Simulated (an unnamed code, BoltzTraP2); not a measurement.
# InP: band edges, effective masses and transport

How do electrons and holes move in InP? Find the band edges, their curvature and the transport coefficients against doping.

Method: DFT LDA, scalar-relativistic, plane waves, PAW, in the unnamed code.

## 1. The starting structure

Symmetry: P6_3mc, No. 186, hexagonal system. Conventional cell: a = 4.168 Å, b = 4.168 Å, c = 6.840 Å, α = 90.00°, β = 90.00°, γ = 120.00°. In has 4 P at 2.55 to 2.56 Å nearest. P has 4 In at 2.55 to 2.56 Å nearest. Farther neighbours are not listed.

## 2. A first look on a coarse mesh

A cheap first run: it tells metal from semiconductor and sets the mesh and the occupations of what follows.

File input.yaml:

```yaml
crystal:
  lattice:
    - [4.168111, 0.0, 0.0]
    - [-2.084055, 3.60969, 0.0]
    - [0.0, 0.0, 6.83999]
  atoms:
    - { symbol: In, position: [0.666667, 0.333333, 0.500196] }
    - { symbol: In, position: [0.333333, 0.666667, 0.000196] }
    - { symbol: P, position: [0.666667, 0.333333, 0.874805] }
    - { symbol: P, position: [0.333333, 0.666667, 0.374805] }
kpoints:
  mp_grid: { grid: [6, 6, 4] }
hamiltonian:
  xc: lda
scf:
  occupations: { method: gaussian, width: 0.1 }
output:
  forces: true
  stress: true
  eigenvalues: true
```

Launch:

```sh
$ dft run input.yaml --threads 2 --pin off --max-ram 5120MiB --backend cpu --events-out ev --progress --plain --runs-dir out
```

Numbers of over 12 decimals in the logs are rounded to 6 here.

The program printed:

```text
Warning: the atoms were moved onto the symmetric positions of the space group found under crystal.symmetry.tolerance 1.0e-5 (fractional; no operation is sought that the atoms, as they stand in a round, miss by more than twice it, and no atom is moved by as much as it), and the run uses the moved positions. Before a round's move an operation carried an atom to 4.17e-6 Å from where it should land, the largest such dist [...]
Engine: dft, x86_64-unknown-linux-gnu
Pseudopotentials: kind: paw
Pseudopotential: In, paw, valence charge 13, recommended cutoff 420 eV (normal), In.paw
Pseudopotential: P, paw, valence charge 5, recommended cutoff 420 eV (normal), P.paw
Functional definition: SPW92
  exchange = slater_x
  correlation = pw_c
Crystal: 4 atoms, lattice volume = 102.912 Å³
Basis set: ecut = 420 eV, 1985 PW (Γ)
Bands: 22, of which v1, the nominal top of the filled ones, is band 18 counted from 1 (17 counted from 0)
Symmetry: 12 space group operations
Space group: P63mc (ITA 186), of the structure as read, at distance tolerance 4.7e-5 Å
k-points: 21 of 144 (time reversal used)
Non-local potential: In, projectors of the file, l = 0: 2, l = 1: 2, l = 2: 2, l = 3: 2
Non-local potential: P, projectors of the file, l = 0: 2, l = 1: 2, l = 2: 2
PAW form: soft (Blöchl's): semilocal exchange-correlation on the pseudo side does not see the compensation charge
PAW frozen core: In, regenerated for the run's functional, and the local potential with it (the file was generated under x = pbe(κ = 0.804, μ = 0.219515), c = pbe(β = 0.066725))
PAW frozen core: P, regenerated for the run's functional, and the local potential with it (the file was generated under x = pbe(κ = 0.804, μ = 0.219515), c = pbe(β = 0.066725))
PAW one-centre angular grid: In, 590 points (default); XC on 64 Gauss nodes
PAW one-centre angular grid: P, 110 points (default); XC on 64 Gauss nodes
Initial density: superposition of atomic densities (neutral atoms: chi_scale 0, normalization atom), corrected by the library's trained network
Initial wavefunctions: pseudopotential atomic-orbital guess
Functional: x = slater, c = lda
SCF iter   1: F=—  HF=-12367.058148 eV  |F-HF|=—  |Δ(HF+E_count)|=         —  Δρ=8.10e-3  dr2=6.90e-2  ethr=1.77e-3  ⟨swp⟩=6.6  Hψ=2334  notcnv=0
preconditioner: auto → Resta (q_TF=auto, 2.290 Å⁻¹)  ε∞=3.8  [insulator: Δε(μ)=0.359 eV  Ē_g=13.059 eV  σ=0.100 eV  W_gap=0.99  n_scr=22 (ndim 8)  ℏωp=22.0 eV  f_vac=0.034  D(μ)=0.01/eV (n_scr^D=0)  ε∞_Penn≈3.8]
SCF iter   2: F=—  HF=-12367.038279 eV  |F-HF|=—  |Δ(HF+E_count)|=   1.99e-2  Δρ=3.48e-3  dr2=1.23e-2  ethr=1.92e-4  ⟨swp⟩=2.3  Hψ=753  notcnv=0
SCF iter   3: F=—  HF=-12367.034668 eV  |F-HF|=—  |Δ(HF+E_count)|=   3.61e-3  Δρ=5.99e-4  dr2=3.73e-4  ethr=3.41e-5  ⟨swp⟩=3.0  Hψ=861  notcnv=0
SCF iter   4: F=—  HF=-12367.034646 eV  |F-HF|=—  |Δ(HF+E_count)|=   2.16e-5  Δρ=1.03e-4  dr2=1.86e-5  ethr=1.04e-6  ⟨swp⟩=2.4  Hψ=614  notcnv=0
SCF iter   5: F=—  HF=-12367.034648 eV  |F-HF|=—  |Δ(HF+E_count)|=   2.29e-6  Δρ=4.56e-5  dr2=2.45e-6  ethr=5.17e-8  ⟨swp⟩=2.0  Hψ=818  notcnv=0
SCF iter   6: F=—  HF=-12367.034649 eV  |F-HF|=—  |Δ(HF+E_count)|=   3.26e-7  Δρ=9.41e-6  dr2=1.36e-7  ethr=6.80e-9  ⟨swp⟩=2.0  Hψ=855  notcnv=0
SCF iter   7: F=-12367.034649 eV  HF=-12367.034649 eV  |F-HF|=2.64e-10  |Δ(HF+E_count)|=   3.03e-8  Δρ=2.02e-6  dr2=5.94e-9  ethr=2.78e-10  ⟨swp⟩=6.9  Hψ=2070  notcnv=0
SCF 1 converged in 7 iterations: F = -12367.034649 eV  dr2 = 5.94e-9
  greatest PAW one-centre occupation: 0.982 electrons in one spin orbital (limit 2), on the In atom at site 1 (counted from 0), in its partial waves of l = 2
SCF converged after 7 iterations
Free energy (F): -12367.034649 eV
Harris-Foulkes:  -12367.034649 eV  (|F-HF|=2.64e-10)
Internal energy: -12367.034635 eV  (E = F + TS)
E sigma→0 (E₀):  -12367.034642 eV
Entropy (-TS):   -0.000014 eV (-0.003 meV/atom)
Fermi energy:    6.730489 eV
--- Per-component energies (eV) ---
  E_band       = -121.930742
  E_kinetic    = 627.414380
  E_local      = -2837.176003  (includes V_loc(G=0)·N_el)
  E_nonlocal   = 811.252301
  E_hartree    = 1112.433991
  E_xc         = -547.929641
  E_vxc        = -322.162730  (∫ρ·V_xc dr)
  E_paw        = -9112.742687  (= ΣΔE_a)
  E_vpaw       = -626.127744  (= ΣTr[D̂ρ^β])
  E_aug_tail   = 0.000058  (compensation charges beyond the density's cutoff)
  E_ewald      = -2421.090809
  E_core_change = 0.803776  (= ΣΔE_core)
  E_smearing   = -0.000014  (= −TS)
  E_closure    = -0.000000  (closes the sum)
  Σ components = -12367.034649   (vs F -12367.034649, Δ=0.00e0)
--- Forces (eV/Å), atoms counted from 1 ---
  atom   1  In     0.00000000    -0.00000000    -0.00354257
  atom   2  In    -0.00000000     0.00000000    -0.00354257
  atom   3  P      0.00000000     0.00000000     0.00353746
  atom   4  P     -0.00000000    -0.00000000     0.00353746
  max |Σ_I F_I| component: 1.02e-5 eV/Å
--- Stress (GPa, compression-positive) ---
       -2.601509       0.000000       0.000000
        0.000000      -2.601509      -0.000000
        0.000000       0.000000      -2.629603
  P = ⅓ Tr σ = -2.6109 GPa (-26.109 kbar)
--- Band table (eV; the first three rows and the last of 21) ---
  k-point 0: bands = [... 14 lower, 5.4903, 6.4038, 6.5136, 6.5136, 6.9323, 7.5154, 10.3290, 10.3290]
  k-point 1: bands = [... 14 lower, 5.6165, 5.6165, 6.3331, 6.3331, 7.6750, 8.0814, 10.4866, 10.4917]
  k-point 2: bands = [... 14 lower, 5.9488, 5.9488, 5.9488, 5.9488, 8.0851, 8.0851, 10.9369, 10.9369]
  k-point 20: bands = [... 14 lower, 3.2793, 3.2793, 5.0645, 5.0645, 8.8749, 8.8749, 11.0303, 11.0303]
```

Elapsed: 1.7 s, on 2 threads of AMD EPYC 7B13 (Zen 3), shared host; peak memory 0.37 GiB.

In the SCF lines HF is the Harris–Foulkes energy and dr2 the Hartree energy of the density residual, in eV; the loop may stop once dr2 is under the threshold and the program's other checks hold. Hψ counts applications of the Hamiltonian.

Numbers from this step:

```yaml
free_energy: -12367.0346 eV
pressure: -2.611 GPa
energy_per_atom: -3091.7587 eV
volume_per_atom: 25.73 Å³
vbm_k: 0, 0, 0
cbm_k: 0, 0, 0
gap_on_the_ground_state_mesh: 0.4187 eV
direct_gap_on_the_ground_state_mesh: 0.4187 eV
```

The cell starts stretched (-2.6 GPa), and the mesh shows a gap of 0.42 eV.

## 3. Relaxation

Gaps and masses hang on the geometry, which is therefore relaxed at this level first.

input.yaml, the sections that differ from step 2:

```yaml
kpoints:
  mp_grid: { grid: [12, 12, 6] }
scf:
  occupations: { method: gaussian, width: 0.02 }
output:
  forces: true
  stress: true
  eigenvalues: true
  write_density: true
  write_potential: true
  elf: true
  volumetric_format: npy
relax:
  adjacent_minimum: "off"
  f_tol: 0.005
  max_steps: 80
  cell: { stress_tol: 0.05 }
# crystal, hamiltonian: as in step 2
```

The program printed:

```text
[...]
Crystal: 4 atoms, lattice volume = 102.912 Å³
Basis set: ecut = 420 eV, 1985 PW (Γ)
Bands: 22, of which v1, the nominal top of the filled ones, is band 18 counted from 1 (17 counted from 0)
Symmetry: 12 space group operations
[...]
k-points: 76 of 864 (time reversal used)
[...]
SCF iter   1: F=—  HF=-12367.074430 eV  |F-HF|=—  |Δ(HF+E_count)|=         —  Δρ=8.25e-3  dr2=7.31e-2  ethr=1.77e-3  ⟨swp⟩=7.5  Hψ=9005  notcnv=0
[...]
SCF iter   7: F=-12367.049856 eV  HF=-12367.049856 eV  |F-HF|=1.82e-10  |Δ(HF+E_count)|=   2.26e-8  Δρ=2.22e-6  dr2=6.98e-9  ethr=2.78e-10  ⟨swp⟩=10.9  Hψ=11790  notcnv=0
SCF 1 converged in 7 iterations: F = -12367.049856 eV  dr2 = 6.98e-9
[...]
relax step   1: F+E_penalty+E_count = -12367.04985645 eV  Δ(F+E_penalty+E_count) = +0.000e0 eV  max|allowed force component| = 6.749e-3 eV/Å  Δτ_max = 0.0000 Å  P = -2.599 GPa  Ω = 102.912 Å³  (7 SCF iters, dr2 threshold 1.00e-7 eV, accepted)
Crystal: 4 atoms, lattice volume = 97.883 Å³
Basis set: ecut = 420 eV, 1919 PW (Γ)
[...]
iter 1 solved again at ethr=3.10e-5 eV; its pass at ethr=3.10e-3 eV (dr2=1.12e-2 eV) is discarded
[...]
SCF iter   6: F=-12367.082902 eV  HF=-12367.082902 eV  |F-HF|=4.22e-9  |Δ(HF+E_count)|=   2.24e-7  Δρ=2.42e-6  dr2=7.98e-9  ethr=1.11e-9  ⟨swp⟩=11.5  Hψ=12491  notcnv=0
SCF 2 converged in 6 iterations: F = -12367.082902 eV  dr2 = 7.98e-9
relax step   2: F+E_penalty+E_count = -12367.08290208 eV  Δ(F+E_penalty+E_count) = -3.305e-2 eV  max|allowed force component| = 4.169e-3 eV/Å  Δτ_max = 0.0005 Å  P = +0.723 GPa  Ω = 97.883 Å³  energy of the carried Pulay correction = +1.108e-3 eV  (6 SCF iters, dr2 threshold 4.00e-7 eV, accepted)
Crystal: 4 atoms, lattice volume = 98.934 Å³
[...]
SCF iter   4: F=-12367.084844 eV  HF=-12367.084844 eV  |F-HF|=3.97e-8  |Δ(HF+E_count)|=   1.88e-7  Δρ=1.19e-5  dr2=2.37e-7  ethr=1.11e-9  ⟨swp⟩=10.9  Hψ=14250  notcnv=0
SCF 3 converged in 4 iterations: F = -12367.084844 eV  dr2 = 2.37e-7
[...]
relax step   3: F+E_penalty+E_count = -12367.08484449 eV  Δ(F+E_penalty+E_count) = -1.942e-3 eV  max|allowed force component| = 8.692e-4 eV/Å  Δτ_max = 0.0005 Å  P = -0.053 GPa  Ω = 98.934 Å³  energy of the carried Pulay correction = +8.719e-4 eV  (4 SCF iters, dr2 threshold 4.00e-7 eV, accepted)
[...]
relax step   4: F+E_penalty+E_count = -12367.08487402 eV  Δ(F+E_penalty+E_count) = -2.953e-5 eV  max|allowed force component| = 4.164e-5 eV/Å  Δτ_max = 0.0002 Å  P = -0.001 GPa  Ω = 98.861 Å³  energy of the carried Pulay correction = +8.881e-4 eV  (4 SCF iters, dr2 threshold 1.05e-8 eV, accepted)
[...]
SCF iter   4: F=-12367.084041 eV  HF=-12367.084041 eV  |F-HF|=1.09e-11  |Δ(HF+E_count)|=   1.35e-9  Δρ=1.58e-7  dr2=1.32e-11  ethr=1.00e-12  ⟨swp⟩=7.2  Hψ=10752  notcnv=0
SCF 5 converged in 4 iterations: F = -12367.084041 eV  dr2 = 1.32e-11
relax step   5: F+E_penalty+E_count = -12367.08404051 eV  Δ(F+E_penalty+E_count) = +8.335e-4 eV  max|allowed force component| = 1.816e-5 eV/Å  Δτ_max = 0.0000 Å  P = -0.005 GPa  Ω = 98.861 Å³  stress off target by 5.13e-3 GPa  SCF on the basis re-selected at this cell (its energy is not comparable with the rows above)  (4 SCF iters)
basis re-selected at this cell: Δ(F+E_penalty+E_count) = +8.335e-4 eV, ΔP = -0.004 GPa vs the last step (what re-selecting the basis moved, of the pressure what is left beyond the Pulay correction that the steps carried, after the strain that the cell walked since its last selection, with what the two solves' SCF thresholds leave and, on support functions, any second-order correction that the steps lacked; it is no m [...]
SCF converged after 4 iterations
Free energy (F): -12367.084041 eV
[...]
Internal energy: -12367.084041 eV  (E = F + TS)
E sigma→0 (E₀):  -12367.084041 eV
Fermi energy:    7.343086 eV
[...]
--- Forces (eV/Å), atoms counted from 1 ---
  atom   1  In     0.00000000     0.00000000    -0.00001848
  atom   2  In    -0.00000000    -0.00000000    -0.00001848
  atom   3  P      0.00000000     0.00000000     0.00001784
  atom   4  P     -0.00000000    -0.00000000     0.00001784
  max |Σ_I F_I| component: 1.28e-6 eV/Å
--- Stress (GPa, compression-positive) ---
       -0.004700       0.000000      -0.000000
        0.000000      -0.004700       0.000000
       -0.000000       0.000000      -0.005132
  P = ⅓ Tr σ = -0.0048 GPa (-0.048 kbar)
--- Band table (eV; the first three rows and the last of 76) ---
  k-point 0: bands = [... 14 lower, 5.9405, 6.8992, 7.0222, 7.0222, 7.6636, 8.1217, 10.8402, 10.8402]
  k-point 1: bands = [... 14 lower, 6.0005, 6.0005, 6.9324, 6.9324, 8.1942, 8.4270, 10.9149, 10.9149]
  k-point 2: bands = [... 14 lower, 6.1713, 6.1713, 6.7040, 6.7040, 8.4049, 8.8962, 11.1301, 11.1301]
  k-point 75: bands = [... 14 lower, 3.5959, 3.5959, 5.4805, 5.4805, 9.4384, 9.4384, 11.5217, 11.5217]
--- Relaxed structure (4 steps of the walk, 4 accepted, 1 SCFs on fresh bases) ---
  F+E_penalty+E_count = -12367.08404051 eV   max|allowed force component| = 1.816e-5 eV/Å   (the final SCF, on the basis selected at the relaxed cell)
  cell:  # Å, volume = 98.8612 Å³
    - [4.111028, -2.847217134391909e-7, 0]
    - [-2.055514, 3.560255, 0]
    - [0, 0, 6.754519]
  atoms:
    - { symbol: In, position: [0.666667, 0.333333, 0.500328] }
    - { symbol: In, position: [0.333333, 0.666667, 0.000328369] }
    - { symbol: P, position: [0.666667, 0.333333, 0.874673] }
    - { symbol: P, position: [0.333333, 0.666667, 0.374673] }
```

Run time: 33 s. Hardware: 2 threads; peak memory 0.5 GiB; 64 s of CPU time.

The steps of the relaxation:

```tsv
step	energy less that of the first step (eV)	largest force component (eV/Å)	pressure (GPa)	volume (Å³)
1	0.0000	0.0067	-2.60	102.91
2	-0.0330	0.0042	0.72	97.88
3	-0.0350	0.0009	-0.05	98.93
4	-0.0350	0.0000	0.00	98.86
5*	-0.0342	0.0000	0.00	98.86
```

Relaxation steps marked * repeat the geometry before them on a plane-wave basis chosen anew for their cell, so energy and pressure can jump there.

The run keeps the 12 symmetry operations that it works with, so distortions that break them were not tested.

```tsv
conventional cell, symmetrised	before	after	change
a (Å)	4.168	4.111	-1.4 %
b (Å)	4.168	4.111	-1.4 %
c (Å)	6.840	6.755	-1.2 %
volume (Å³/atom)	25.73	24.72	-3.9 %
```

Final coordinates:

```xyz
4
Lattice="4.1110 0.0000 0.0000 -2.0555 3.5603 0.0000 0.0000 0.0000 6.7545" Properties=species:S:1:pos:R:3 pbc="T T T"
In    2.0555    1.1868    3.3795
In    0.0000    2.3735    0.0022
P     2.0555    1.1868    5.9080
P     0.0000    2.3735    2.5307
```

This step gave:

| Item | Value |
| --- | --- |
| free energy | -12367.0840 eV |
| pressure | -0.004844 GPa |
| energy per atom | -3091.7710 eV |
| volume per atom | 24.72 Å³ |
| gap on the ground-state mesh | 0.6414 eV |
| direct gap on the ground-state mesh | 0.6414 eV |

Valence density in the ac plane at fractional y = 0.333, with atoms of In and P within 0.2 Å of it. It is the smooth field of the valence electrons, not physical close to the nuclei.

Ten steps, logarithmic in the rise over the least value, from '_' (0 e/Å³) to '@' (11 e/Å³), each cell a mean:
```
::::::::::::----==----==--::
::......::::--==--::--==----
..........::--==::__::------
....____..::--==--::------::
..________..::--======----::
__________..::----==----::..
____________..::------::....
____________..::------::....
__________..::--++++++==::..
..______....--++##%%##**--::
..........::==**%%@@@@##==::
::........::==**@@@@@@##==--
::::::::::::--++%%%%%%**==::
::::::::::::::==++****==--::
::::::::::..::::------::::..
............................
..........__________________
____....____________________
____________________________
____..______________________
..........______......______
................::::::::....
..::::::..::::::--------::::
```
Columns run along a (4.1 Å), rows up along c (6.8 Å). Atoms in or near the plane, at fractional coordinates: In at (0.67, 0.50), P at (0.67, 0.87).

Electrostatic potential energy in the ac plane at fractional y = 0.333, with atoms of In and P within 0.2 Å of it. With pseudopotentials it is smooth inside the atoms' cores, unlike the true potential.

Ten even steps from '0' (-47 eV) to '9' (11 eV), each cell a mean:
```
99889987312589
99999974000278
99999972000168
99999974000179
99999987312589
99999998767899
99999999888999
99999998878899
99999987544689
99999974222368
99999863111258
99999863111258
99999974212368
99999986434589
99999998767899
99999999999999
99999999999999
99999999999999
99999999999999
99999999999999
99999999999999
99889999999999
98889998877899
```
Columns run along a (4.1 Å; values clipped at the 3rd and 97th percentile), rows up along c (6.8 Å). Atoms in or near the plane, at fractional coordinates: In at (0.67, 0.50), P at (0.67, 0.87).

ELF in the ac plane at fractional y = 0.333, with atoms of In and P within 0.2 Å of it. It is the smooth field of the valence electrons, not physical close to the nuclei.

Values, 23 rows by 14 columns, each cell a mean:
```
0.38 0.24 0.21 0.22 0.33 0.57 0.80 0.83 0.66 0.47 0.60 0.79 0.82 0.69
0.47 0.28 0.21 0.23 0.40 0.66 0.84 0.80 0.31 0.08 0.21 0.66 0.85 0.76
0.51 0.30 0.21 0.24 0.45 0.69 0.82 0.69 0.08 0.01 0.04 0.46 0.82 0.77
0.48 0.26 0.16 0.20 0.41 0.65 0.78 0.70 0.22 0.06 0.15 0.53 0.78 0.73
0.37 0.18 0.09 0.12 0.31 0.54 0.73 0.79 0.74 0.67 0.72 0.78 0.75 0.63
0.25 0.10 0.05 0.07 0.20 0.41 0.66 0.78 0.86 0.89 0.87 0.82 0.69 0.52
0.15 0.06 0.03 0.04 0.12 0.26 0.47 0.60 0.67 0.68 0.67 0.63 0.51 0.35
0.12 0.06 0.03 0.04 0.10 0.19 0.29 0.31 0.31 0.30 0.31 0.31 0.30 0.24
0.15 0.10 0.08 0.09 0.14 0.20 0.22 0.24 0.23 0.21 0.23 0.24 0.23 0.21
0.22 0.21 0.19 0.20 0.22 0.22 0.24 0.25 0.13 0.07 0.11 0.21 0.26 0.22
0.31 0.36 0.38 0.37 0.32 0.25 0.25 0.19 0.03 0.00 0.02 0.11 0.26 0.23
0.41 0.52 0.55 0.54 0.45 0.29 0.24 0.17 0.02 0.00 0.01 0.10 0.25 0.24
0.52 0.63 0.65 0.64 0.56 0.36 0.23 0.22 0.08 0.03 0.06 0.17 0.24 0.28
0.60 0.67 0.67 0.67 0.62 0.46 0.25 0.24 0.24 0.21 0.23 0.25 0.24 0.36
0.59 0.64 0.64 0.64 0.61 0.50 0.29 0.23 0.25 0.27 0.26 0.23 0.27 0.41
0.51 0.56 0.58 0.57 0.53 0.43 0.29 0.22 0.21 0.22 0.21 0.21 0.27 0.37
0.39 0.46 0.50 0.48 0.41 0.31 0.19 0.15 0.14 0.14 0.14 0.14 0.18 0.26
0.25 0.33 0.37 0.35 0.27 0.18 0.09 0.06 0.05 0.05 0.05 0.05 0.08 0.14
0.17 0.23 0.26 0.25 0.18 0.12 0.06 0.04 0.03 0.03 0.03 0.04 0.06 0.09
0.16 0.20 0.22 0.21 0.17 0.13 0.10 0.10 0.10 0.11 0.11 0.10 0.10 0.11
0.20 0.21 0.22 0.22 0.20 0.20 0.22 0.27 0.31 0.33 0.32 0.29 0.23 0.20
0.25 0.22 0.23 0.22 0.24 0.31 0.47 0.57 0.61 0.61 0.61 0.60 0.50 0.36
0.29 0.23 0.22 0.22 0.27 0.42 0.66 0.75 0.74 0.71 0.73 0.75 0.69 0.52
```
Columns run along a (4.1 Å), rows up along c (6.8 Å). Atoms in or near the plane, at fractional coordinates: In at (0.67, 0.50), P at (0.67, 0.87).

## 4. Tighter thresholds

The runs that follow take small differences, which need a base closer to rest than an ordinary relaxation gives.

File input.yaml:

```yaml
crystal:
  lattice:
    - [4.1110284962, -2.847e-07, 0.0]
    - [-2.0555140015, 3.5602552558, 0.0]
    - [0.0, 0.0, 6.7545190589]
  atoms:
    - { symbol: In, position: [0.6666666667, 0.3333333333, 0.5003283693] }
    - { symbol: In, position: [0.3333333333, 0.6666666667, 0.0003283693] }
    - { symbol: P, position: [0.6666666667, 0.3333333333, 0.8746726307] }
    - { symbol: P, position: [0.3333333333, 0.6666666667, 0.3746726307] }
kpoints:
  mp_grid: { grid: [12, 12, 6] }
hamiltonian:
  xc: lda
scf:
  occupations: { method: fixed }
output:
  forces: true
  stress: true
  eigenvalues: true
relax:
  adjacent_minimum: "off"
  f_tol: 0.001
  max_steps: 60
  cell: { stress_tol: 0.01 }
```

The program printed:

```text
[...]
Crystal: 4 atoms, lattice volume = 98.861 Å³
Basis set: ecut = 420 eV, 1919 PW (Γ)
Bands: 22, of which v1, the nominal top of the filled ones, is band 18 counted from 1 (17 counted from 0)
Symmetry: 12 space group operations
[...]
k-points: 76 of 864 (time reversal used)
[...]
--- Relaxed structure (1 steps of the walk, 1 accepted, 1 SCFs on fresh bases) ---
[...]
cell:  # Å, volume = 98.8612 Å³
    - [4.111028, -2.8472457608409523e-7, 0.0]
    - [-2.055514, 3.560255, 0.0]
    - [0.0, 0.0, 6.7545190589]
  atoms:
    - { symbol: In, position: [0.666667, 0.333333, 0.500328] }
    - { symbol: In, position: [0.333333, 0.666667, 0.0003283693] }
    - { symbol: P, position: [0.666667, 0.333333, 0.874673] }
    - { symbol: P, position: [0.333333, 0.666667, 0.374673] }
[key lines of the parts left out:]
SCF converged after 6 iterations
Free energy (F): -12367.084041 eV
Fermi energy:    7.022176 eV
P = ⅓ Tr σ = -0.0048 GPa (-0.048 kbar)
```

Elapsed: 13 s, on 2 threads; peak memory 0.49 GiB.

Little changed from the start: no atom moved by 0.005 Å and no cell edge by 0.1 %.

(Part 1 of 3 ends here.)

[Launcher and loader lines and one remark on files are left out of these logs.]

[Logs are printed without paths, hosts, clocks, repeated set-up lines and the standing remarks that a program may print on its own settings, such as how far it seeks lower states.]

[Hosts, paths, dates, database ids (printed as entryN), source tags and the programs' standing remarks are cut or masked in the printed files.]
